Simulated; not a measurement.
# Ba_Ca-F_O (−1) in a 54-atom cell of CaO (Fm-3m), part 2 of 2

Aim: the structure, spin and electronic states of Ba_Ca-F_O in CaO (Fm-3m) with charge −1. The model is a cell of 54 host atoms with 1 Ca and 1 O taken out and 1 Ba and 1 F put in.

Plane-wave PAW DFT, r2SCAN; relaxation and single points of a defect supercell at fixed charge in a uniform background.

So far: The structure; Relaxation, r2SCAN.

### 3. Levels and charges at this geometry

Level of this step: plane-wave PAW DFT, r2SCAN; single point of a charged defect supercell on the structure relaxed with r2SCAN; PAW set soft_1.

Defect states can disperse in a cell of this size, so the energy is taken again at a 2×2×2 shifted mesh, on the relaxed structure. This run also reports how far each state near the gap is spread.

The sampling is now a 2×2×2 shifted mesh.

Contents of qm1.point/input.yaml:

```yaml
crystal:
  checkpoint: "../qm1.relax.run"
  host: checkpoint
total_charge: -1
basis:
  ecutwfc: 500
  xc_grid: 2
hamiltonian:
  xc: r2scan
  pseudopotentials: { kind: paw, paw: { folder: soft_1 } }
kpoints:
  mp_grid: { grid: [2, 2, 2], shift: [0.5, 0.5, 0.5] }
scf:
  occupations: { method: fermi_dirac, width: 0.01 }
  max_iter: 80
output:
  forces: true
  eigenvalues: true
  charged_corrections:
    epsilon: 3.85
    static_epsilon: 16.67
    defect_position: [0.583333, 0.583333, 0.416667]
  eigenstates: { localisation: true }
  populations: true
  band_densities: [{ bands: [v1, v1] }, { bands: [c1, c1] }]
  write_density: true
  write_potential: true
  volumetric_format: npy
checkpoint:
  read: "../qm1.relax.run"
  write: "../qm1.point.run"
  compress: false
  write_wavefunctions: false
  write_every: 100000
```

The run is started by

```sh
dft run input.yaml --threads 4 --pin off --max-ram 15073MiB --backend cpu --events-out ev --progress --plain --runs-dir out
```

Numbers of over 12 decimals in the logs are rounded to 6 here.

What it wrote:

```text
[...]
crystal.checkpoint: the structure is that of <dir>, a `relax` run, at its step 5: its result, under r2scan at a charge of -1 e; 54 atoms read, 0 with a starting moment; crystal.structure_sha256 for this input is
[...]
Crystal: 54 atoms, lattice volume = 744.345 Å³
Basis set: ecut = 500 eV, 18883 PW (Γ), exchange–correlation on 150×150×150 points (8 copies of the dense FFT grid, shifted against one another)
Bands: 271, of which v1, the nominal top of the filled ones, is band 217 counted from 1 (216 counted from 0)
Symmetry: 1 space group operations
[...]
k-points: 4 of 8 (time reversal used)
[...]
Stability of the state it starts from, as read at its close in the unpolarized treatment: not read negative (Ritz values of 1 − χ₀K, real part plus size of imaginary part, from 1.1 to 1.2, by its mixing steps under no symmetry)
[...]
SCF iter   8: F=-69009.025593 eV  HF=-69009.025593 eV  |F-HF|=2.88e-9  |Δ(HF+E_count)|=   8.89e-9  Δρ=1.28e-6  dr2=8.71e-9  dr2_τ=1.24e-9  ethr=2.30e-11  ⟨swp⟩=8.8  Hψ=5977  notcnv=0
SCF 1 converged in 8 iterations: F = -69009.025593 eV  dr2 = 8.71e-9
[...]
SCF converged after 8 iterations
Free energy (F): -69009.025593 eV
[...]
Internal energy: -69009.025515 eV  (E = F + TS)
E sigma→0 (E₀):  -69009.025554 eV
Entropy (-TS):   -0.000077 eV (-0.001 meV/atom)
Fermi energy:    12.158774 eV
[...]
--- Forces (eV/Å), atoms counted from 1 ---
  atom   1  Ca     0.00576734     0.00259768    -0.01627924
  atom   2  O     -0.04653425    -0.04689185     0.02265733
  [... 25 atoms left out ...]
  atom  28  F     -0.05128694    -0.04496418     0.10204867
  [... 3 atoms left out ...]
  atom  32  O     -0.11956757     0.11729869    -0.07827889
  atom  33  Ca     0.16790080    -0.12262098    -0.10068918
  atom  34  O     -0.12201269     0.09915833     0.07004609
  atom  35  Ca    -0.00851833    -0.04541741     0.00936571
  [... 8 atoms left out ...]
  atom  44  O      0.12349986    -0.11288298    -0.07707705
  atom  45  Ca    -0.11792747     0.16178828    -0.10108902
  atom  46  O      0.10486675    -0.11379314     0.07420769
  atom  47  Ca    -0.04652808    -0.01606217     0.00787708
  [... 3 atoms left out ...]
  atom  51  Ba    -0.01421159    -0.02502063     0.03050005
  [... 3 atoms left out ...]
  max |Σ_I F_I| component: 4.68e-2 eV/Å
--- Charged-cell corrections in eV (Makov–Payne, q = -1.000 e, ε = 3.850 of the electrons, 16.670 with the ions) ---
[...]
E_corr1          = +0.595995  (monopole, q²α_M/2εL)
  F Makov-Payne    = n/a  (the rows are of the electrons' constant alone; dft place-levels tells what screens the charge)
[...]
--- Band table (eV) ---
[...]
[... further k-points left out ...]
--- Löwdin populations: 54 sites ---
  site symbol       q [e]
     0     Ca      8.3290
     1      O      7.3688
  [... 25 atoms left out ...]
    27      F      7.7690
  [... 3 atoms left out ...]
    31      O      7.3740
    32     Ca      8.3309
    33      O      7.3741
    34     Ca      8.3283
  [... 8 atoms left out ...]
    43      O      7.3740
    44     Ca      8.3309
    45      O      7.3741
    46     Ca      8.3282
  [... 3 atoms left out ...]
    50     Ba      8.1535
  [... 3 atoms left out ...]
  spilling = 0.022506 (of n_electrons = 434.000000)
--- Band densities, each state counted as filled ---
  window                                       electrons  max residual (eV)  cut levels
  bands: [v1, v1]                               2.000000             2.9e-9           0
  bands: [c1, c1]                               2.000000             5.6e-5           0
```

It took 1.8 min on 4 threads of Arm Neoverse V2, shared host; peak memory 4.8 GiB.

The column dr2 measures how far the density is from self-consistency, as an energy; F and HF (Harris–Foulkes) agree once it is small.

Under r2SCAN at a 2×2×2 shifted mesh the largest force component on this structure is 0.17 eV/Å, so it isn't at rest in these settings.

States next to the filling edge at the first k-point, on the run's own zero (eigenstates.tsv). The participation number counts the atoms that a state is spread over, of 54; bands count from 0.

| spin | band | energy (eV) | occupation | participation | largest share on | share |
| --- | --- | --- | --- | --- | --- | --- |
| both | 211 | 7.411 | 2.00 | 24.4 | O54 | 0.07 |
| both | 212 | 7.506 | 2.00 | 23.0 | O20 | 0.07 |
| both | 213 | 7.530 | 2.00 | 23.6 | O44 | 0.08 |
| both | 214 | 7.593 | 2.00 | 12.3 | O34 | 0.14 |
| both | 215 | 7.636 | 2.00 | 10.6 | O32 | 0.15 |
| both | 216 | 12.089 | 2.00 | 34.0 | Ba51 | 0.10 |
| both | 217 | 12.229 | 0.00 | 34.9 | Ba51 | 0.10 |
| both | 218 | 12.259 | 0.00 | 38.8 | Ba51 | 0.08 |
| both | 219 | 12.697 | 0.00 | 42.7 | Ba51 | 0.05 |
| both | 220 | 12.710 | 0.00 | 41.9 | Ba51 | 0.04 |
| both | 221 | 12.748 | 0.00 | 42.1 | Ba51 | 0.05 |

Under r2SCAN at the first k-point of a 2×2×2 shifted mesh, the highest filled state is spread over 34 of 54 atoms, and the lowest empty one, 0.14 eV above it, is spread over 35 of 54 atoms.

Löwdin populations of the atoms near the centre, and their excess over far atoms of the same element, which can also hold differences between inequivalent host sites (the log counts sites from 0):

| atom | distance from the centre (Å) | electrons | excess |
| --- | --- | --- | --- |
| Ba51 | 1.20 | 8.153 | - |
| F28 | 1.43 | 7.769 | - |
| Ca45 | 2.76 | 8.331 | -0.004 |
| Ca33 | 2.76 | 8.331 | -0.004 |
| Ca47 | 2.78 | 8.328 | -0.007 |
| Ca35 | 2.78 | 8.328 | -0.007 |
| O46 | 2.83 | 7.374 | 0.006 |
| O34 | 2.83 | 7.374 | 0.006 |

Smooth density of the highest filled band in the ac plane at fractional y = 0.583, through the centre.

Ten steps, logarithmic in the rise over the least value, from '_' (0.02 × 1e-2 Å⁻³) to '@' (2.63 × 1e-2 Å⁻³), each cell a mean:
```
**++++++++++++++++++++++++++======++++++++==++==========++
==--..--==++++++++====::..--====++++++==--....--==========
----..__--==++++++====::__..--==++++++==--..__..::--======
--::::..::--==++++++==--....::--==++++++--::....::::--====
--::........::--++++==::..::::::--==**++==::........::--==
++--____....____--++++::__......__::++**++..__....____::==
##**--....::::::==####++--------------****==::::::::::::++
####**==--------==**##**++++++++++++****##**++==========++
++++====------========--==****####******++++++++++========
==::__..------====----..::++**########**==....--==++++++==
==--..__..::--====----::::==**##%%%%##**++--..::--==++++++
==--::......::--====--::::--==**##%%%%##++==--::::--==++++
++--..........::====--::::::--==**%%%%%%**==------::::==++
**==____....____==**++....--====--++##%%##----====::..--**
##**--------::::--**##====++**####****####++==++++==----++
##******++========**##****##%%%%%%@@@@%%########****++++**
**====****++++++++**++++**##%%@@@@@@@@@@##++########******
++--..--++++++++++++==--::**##%%@@@@@@@@##--++########****
++==..__--==++++++++==--..::++##%%%%@@%%##==::++****##****
++==::..::::--======----::::::++**%%%%%%**==----==++******
++--::........--====--::..::::::==**####**==::::----==++**
++--____....____--++++::__..::::..--++**++::..::::....--++
##**--::::::::::--**##**--::::::----==****==::::--::::::++
####**++==========**####**==----====++**##**++====----==**
```
Columns run along a (10.2 Å), rows up along c (10.2 Å).

Smooth density of the lowest empty band in the ac plane at fractional y = 0.583, through the centre.

Values in units of 1e-2 Å⁻³, 13 rows by 16 columns, each cell a mean:
```
0.3 0.1 0.1 0.2 0.2 0.1 0.1 0.1 0.1 0.1 0.2 0.2 0.1 0.2 0.2 0.2
0.0 0.0 0.1 0.2 0.2 0.1 0.0 0.0 0.1 0.2 0.2 0.1 0.0 0.1 0.1 0.1
0.1 0.0 0.1 0.1 0.2 0.3 0.0 0.1 0.1 0.2 0.4 0.1 0.0 0.0 0.0 0.1
0.5 0.1 0.0 0.1 0.1 0.5 0.2 0.1 0.1 0.1 0.4 0.4 0.1 0.1 0.1 0.2
0.2 0.1 0.1 0.1 0.1 0.3 0.2 0.3 0.5 0.5 0.5 0.4 0.2 0.2 0.2 0.2
0.1 0.0 0.0 0.1 0.1 0.1 0.0 0.3 0.9 1.1 0.6 0.1 0.0 0.2 0.3 0.3
0.2 0.0 0.0 0.1 0.2 0.2 0.0 0.2 0.5 1.5 1.6 0.3 0.1 0.1 0.2 0.5
0.8 0.1 0.1 0.1 0.2 0.9 0.2 0.4 0.6 0.6 1.8 0.9 0.2 0.3 0.1 0.5
0.6 0.3 0.4 0.3 0.3 0.7 0.4 1.3 2.3 3.2 2.8 1.1 0.8 1.0 0.8 0.6
0.3 0.1 0.3 0.4 0.4 0.3 0.1 0.7 2.0 3.3 3.2 0.9 0.6 1.3 1.2 0.7
0.2 0.0 0.1 0.1 0.2 0.2 0.1 0.1 0.5 1.5 1.8 0.6 0.1 0.5 0.8 0.7
0.3 0.0 0.1 0.0 0.1 0.3 0.1 0.1 0.1 0.2 0.9 0.3 0.0 0.1 0.1 0.4
0.8 0.2 0.1 0.1 0.1 0.4 0.4 0.1 0.1 0.1 0.5 0.6 0.2 0.2 0.2 0.4
```
Columns run along a (10.2 Å), rows up along c (10.2 Å).

Electrostatic potential energy in the ac plane at fractional y = 0.583, through the centre. With pseudopotentials it is smooth inside the atoms' cores, unlike the true potential.

Ten even steps from '0' (-16 eV) to '9' (12 eV), each cell a mean:
```
53368999875347899986435799998
87778999998778999998877899999
99999999999999999999999999999
99988999999998999999998899999
89985898778996699888898679987
46898898644789899864589989975
01589998620379999851047999973
10268999741157999862015899985
53468999976567899986435799998
88788999998878899998878899999
99999999999989999999999999999
99988999999998998888999999999
89986899888998988656789999987
46898898656789987511258999875
01589998621478998500005899973
10268999730157898730001689985
64468999874357899873102589998
88788999988778999987655789999
99999999999999999999988899999
99988999999998899999999999999
89976899878997799877899999987
46898998645789899754589999975
01589998510268999740047999973
00268999730037999862015899985
```
Columns run along a (10.2 Å; values clipped at the 3rd and 97th percentile), rows up along c (10.2 Å).

From the caveats of place-levels on the r2SCAN run of this state at a 2×2×2 shifted mesh, each cut to its opening words:

- charge −1: it parts from the run at its places by a charge that spreads by about 2.8 Å along one vector (1.4 Å or more is wide), by its potential at epsilon 3.85, taken [...]
- charge −1: a band-filling correction moves a carrier to the host's band edge, which changes its energy by -0.113 eV
- charge −1: its alignment with the host at atomic sites is doubtful: the cell is too small to show whether the defect's potential has decayed: take a larger one
- charge −1: the host's ions (past the first shell or, of a walk that freed a part, those that it held) aren't shown at rest: they stand up to 0.146 Å off their sites, 0.82 [...]
- charge −1: the far atoms show a dipole or second moment of the defect's charge, for which the correction takes or leaves out 1.616 eV: further moments aren't read, and [...]

### 4. Summary of results

```yaml
charge: −1
total_moment: none, the run has no spin polarisation
energy_gained_in_the_first_finished_relaxation_of_this_state_as_set_up: 2.20 eV, from the randomly displaced start
largest_displacement_from_the_ideal_sites: 0.24 Å
atoms_nearest_to_the_centre: Ba 1.20, F 1.43, Ca 2.76, Ca 2.76, Ca 2.78, Ca 2.78, O 2.83, O 2.83, O 2.84, O 2.84 Å
highest_filled_state_at_the_first_k_point: spread over 34 of 54 atoms
lowest_empty_state_at_the_first_k_point: 0.14 eV above it, spread over 35 of 54 atoms
```

At charge −1 the cell relaxes by 2.20 eV from its start (a figure that depends in part on that start) in its first finished relaxation; after the last one (r2SCAN) atoms stand up to 0.24 Å from the ideal sites; at the first k-point the highest filled state is spread over 34 of 54 atoms and the lowest empty one lies 0.14 eV above it. place-levels (r2SCAN) holds charge −1 at 0 μB (lowest) and 2 μB (0.28 eV over the lowest), and puts (0/−1) at 4.27 eV (with band filling) above the valence top, with a gap of 4.20 eV. The energy fell by 2.203 eV from the randomly displaced start; against the sites as typed, F28 ends farthest off, by 0.24 Å, once the mean shift is taken out. Against a neutral run at the same places, place-levels reads the difference in charge as wide (2.77 Å where it is widest against the cell, wide from 1.44 Å); the carrier so read can be that of either run. Under r2SCAN at a 2×2×2 shifted mesh, the place-levels run that reads this state adds a band-filling term of -0.11 eV, which it does where it finds carriers beyond a band edge of the host. Limits: r2SCAN makes the gap too small and tends to spread out bound carriers; spin–orbit coupling, which can matter with heavy atoms, is left out; force components of up to 0.17 eV/Å remain in a run at the final settings.

[Logs are printed without paths, hosts, clocks, repeated set-up lines and the standing remarks that a program may print on its own settings, such as how far it seeks lower states.]

[Hosts, paths, dates, database ids (printed as entryN), source tags and the programs' standing remarks are cut or masked in the printed files.]

[A defect's name tells the site on which it was built; relaxed atoms can leave that site.]

[For some hosts the program warned that the k-mesh of the response run may be too coarse for force constants and the static dielectric constant; such warnings are not shown here.]
